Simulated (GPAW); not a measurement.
# Quasiparticle gap of RbH (Fm-3m) in GPAW

Wanted: ground state, empty states, screening and self-energy for RbH (Fm-3m).

Main program and level: GPAW 26.7.0; LDA and many-body steps on it, plane waves.

This is a report of a sequence of runs, with most program output left out.

The database entry behind the starting cell differs from later determinations by our own check (0.1 to 0.3 % short, probably kX units), so it need not match the best structure at ambient conditions.

### Step 1. Set-up

The structure is cubic, space group Fm-3m (No. 225). Conventional cell: a = 6.037 Å, b = 6.037 Å, c = 6.037 Å, α = 90.00°, β = 90.00°, γ = 90.00°. Nearest to Rb lie 6 H at 3.02 Å. Nearest to H lie 6 Rb at 3.02 Å. Farther neighbours are not listed.

Coordinates:

```cif
data_structure
_symmetry_space_group_name_H-M 'Fm-3m'
_symmetry_Int_Tables_number 225
_cell_length_a 6.0370
_cell_length_b 6.0370
_cell_length_c 6.0370
_cell_angle_alpha 90.000
_cell_angle_beta 90.000
_cell_angle_gamma 90.000
_cell_volume 220.02
loop_
_atom_site_label
_atom_site_type_symbol
_atom_site_symmetry_multiplicity
_atom_site_Wyckoff_symbol
_atom_site_fract_x
_atom_site_fract_y
_atom_site_fract_z
_atom_site_occupancy
Rb1 Rb 4 a 0.00000 0.00000 0.00000 1
H1 H 4 b 0.50000 0.00000 0.00000 1
```

The cell and positions come from the Crystallography Open Database and are kept as given unless a step says otherwise.

### Step 2. Ground state

This step: GPAW 26.7.0; DFT, LDA, plane waves, PAW.

The ground-state density comes first.

run.py

```python
import json
import numpy as np
from gpaw.mpi import world
from ase import Atoms
from gpaw import GPAW, PW, FermiDirac

atoms = Atoms(['Rb', 'H'],
    cell=[[0.0000000000, 3.0185000000, 3.0185000000],
      [3.0185000000, 0.0000000000, 3.0185000000],
      [3.0185000000, 3.0185000000, 0.0000000000]],
    scaled_positions=[[0.0000000000, 0.0000000000, 0.0000000000],
      [0.5000000000, 0.5000000000, 0.5000000000]],
    pbc=(True, True, True))
calc = GPAW(mode=PW(600),
    xc='LDA',
    kpts={'size': (8, 8, 8), 'gamma': True},
    occupations=FermiDirac(0.001),
    nbands=-7,
    convergence={'density': 1e-6, 'bands': -3},
    maxiter=100,
    txt='gs.txt')
atoms.calc = calc
res = {'energy': atoms.get_potential_energy()}
kpts = calc.get_ibz_k_points()
res['kpts'] = kpts
res['eigenvalues'] = [calc.get_eigenvalues(kpt=k) for k in range(len(kpts))]
res['n_electrons'] = calc.get_number_of_electrons()
calc.write('gs.gpw')

if world.rank == 0:
    with open('result.json', 'w') as f:
        json.dump(res, f, default=lambda x: x.tolist())
```

Launch:

```console
mpirun -n 4 gpaw python run.py
```

Elapsed: 4.6 s, on 4 MPI ranks of Arm Neoverse V2, shared host; peak memory 0.62 GiB.

Numbers from this step:

- total energy: -4.914 eV
- gap: 2.536 eV
- k of the valence top: 0.5, 0.5, 0.5
- k of the conduction bottom: 0.5, 0.5, 0.5
- least direct gap: 2.536 eV

The gap is direct, at (0.500, 0.500, 0.500).

### Step 3. Empty states on the mesh, 4×4×4 mesh, 503 bands

The sums over transitions need many empty states on a uniform mesh; this step solves for them.

run.py

```python
import json
import numpy as np
from gpaw.mpi import world
from gpaw import GPAW

calc = GPAW('gs.gpw').fixed_density(kpts={'size': (4, 4, 4), 'gamma': True},
    parallel={'domain': 1, 'band': 1},
    txt='nscf.txt')
calc.diagonalize_full_hamiltonian(nbands=503)
calc.write('full.gpw', mode='all')
res = {}
kpts = calc.get_ibz_k_points()
res['kpts'] = kpts
res['eigenvalues'] = [calc.get_eigenvalues(kpt=k) for k in range(len(kpts))]
res['n_electrons'] = calc.get_number_of_electrons()

if world.rank == 0:
    with open('result.json', 'w') as f:
        json.dump(res, f, default=lambda x: x.tolist())
```

Launch:

```console
mpirun -n 4 gpaw python run.py
```

It took 14 s on 4 MPI ranks; peak memory 1.7 GiB; 58 s of CPU time.

Numbers from this step:

```yaml
gap: 2.536 eV
k_of_the_valence_top: 0.5, 0.5, 0.5
k_of_the_conduction_bottom: 0.5, 0.5, 0.5
least_direct_gap: 2.536 eV
k_points_computed: 8
lowest_point_of_the_top_converged_band_above_the_valence_top: 238.6362 eV
```

On this mesh the gap is 2.536 eV.

### Step 4. Screening and self-energy, 4×4×4 mesh, 229 bands, screening to 150 eV

Now the one-shot GW correction: screening in the RPA, then the self-energy of the levels asked for.

This step: G0W0 on LDA, plane waves, PAW.

run.py

```python
import json
import numpy as np
from gpaw.mpi import world
from gpaw.response.g0w0 import G0W0

gw = G0W0('full.gpw',
    filename='gw',
    kpts=[0, 7],
    bands=(3, 7),
    ecut=150,
    nbands=229,
    integrate_gamma='WS',
    ppa=True)
gw.calculate()
res = {mode: {k: v for k, v in r.items() if k != 'sigma_eskwn'}
       for mode, r in gw.all_results.items()}

if world.rank == 0:
    with open('result.json', 'w') as f:
        json.dump(res, f, default=lambda x: x.tolist())
```

Launch:

```console
mpirun -n 4 gpaw python run.py
```

The job ended after 63 s (4 MPI ranks; peak memory 1.3 GiB; 4.2 min of CPU time).

This step gave:

| Quantity | Value |
| --- | --- |
| G0W0 gap on the points computed | 5.152 eV |
| least direct G0W0 gap on the computed points | 5.152 eV |
| Z at the valence top | 0.7982 |
| Z at the conduction bottom | 0.8499 |
| starting gap on the mesh | 2.536 eV |
| k of the valence top | 0.5, 0.5, 0.5 |
| k of the conduction bottom | 0.5, 0.5, 0.5 |

The gap on the mesh goes from 2.54 eV to 5.15 eV, a correction of +2.62 eV.

Limits: finite bands, cutoff and mesh; no spin-orbit coupling. v1 is the top filled band, c1 the lowest empty one. Levels before and after the correction, in eV, zero at the valence-band top of each column:

```
           conduction bottom  valence top
Kohn-Sham               2.54         0.00
     G0W0               5.15         0.00
```

|  | level | energy (eV) |
| --- | --- | --- |
| Kohn-Sham | (0.5 0.5 0.5) v2 | -10.081 |
| Kohn-Sham | (0.5 0.5 0.5) v1 | 0.000 |
| Kohn-Sham | (0.5 0.5 0.5) c1 | 2.536 |
| Kohn-Sham | (0.5 0.5 0.5) c2 | 6.021 |
| G0W0 | (0.5 0.5 0.5) v2 | -10.505 |
| G0W0 | (0.5 0.5 0.5) v1 | 0.000 |
| G0W0 | (0.5 0.5 0.5) c1 | 5.152 |
| G0W0 | (0.5 0.5 0.5) c2 | 9.076 |

### Step 5. Where the time went

Times are wall times on 4 MPI ranks of Arm Neoverse V2, shared host, good to a factor of about two.

| step | time | share | memory (GiB) |
| --- | --- | --- | --- |
| ground state | 4.6 s | 6 % | 0.62 |
| empty states on the mesh | 14 s | 18 % | 1.7 |
| screening and self-energy | 63 s | 77 % | 1.3 |

### Step 6. What came out

- LDA gap: 2.54 eV, direct
- G0W0 gap on the mesh: 5.15 eV
- GW settings: 4×4×4 mesh, 229 bands, screening to 150 eV, Godby-Needs plasmon pole
- known limits: not at the basis limit; no spin-orbit coupling

In words: G0W0 moves the gap on the mesh from 2.54 eV to 5.15 eV (+2.62 eV), with Z of 0.80 and 0.85 at the edges. Only 2 of the mesh's irreducible points were corrected, so a valley elsewhere could overtake. The dearest step here is «screening and self-energy». Bands and cutoff are finite, so the gap is not at the basis limit. The miss can reach some tenths of an eV and take either sign; the mesh is an error of its own. These stock PAW sets were not made for GW. In the G0W0 run levels were corrected at 2 k points alone, so a gap called «on the mesh» is the least over those, and an edge elsewhere would be missed. The many-body steps are scalar-relativistic: spin-orbit coupling is not in them.

[Paths, hosts, dates, memory and timing lines, banners, echoed tables and standing remarks are left out of the program output.]

[Logs are printed without paths, hosts, clocks, repeated set-up lines and the standing remarks that a program may print on its own settings, such as how far it seeks lower states.]

[Runs of the session that timed out or met a known fault of the program may be left out.]

[Hosts, paths, dates, database ids (printed as entryN), source tags and the programs' standing remarks are cut or masked in the printed files.]
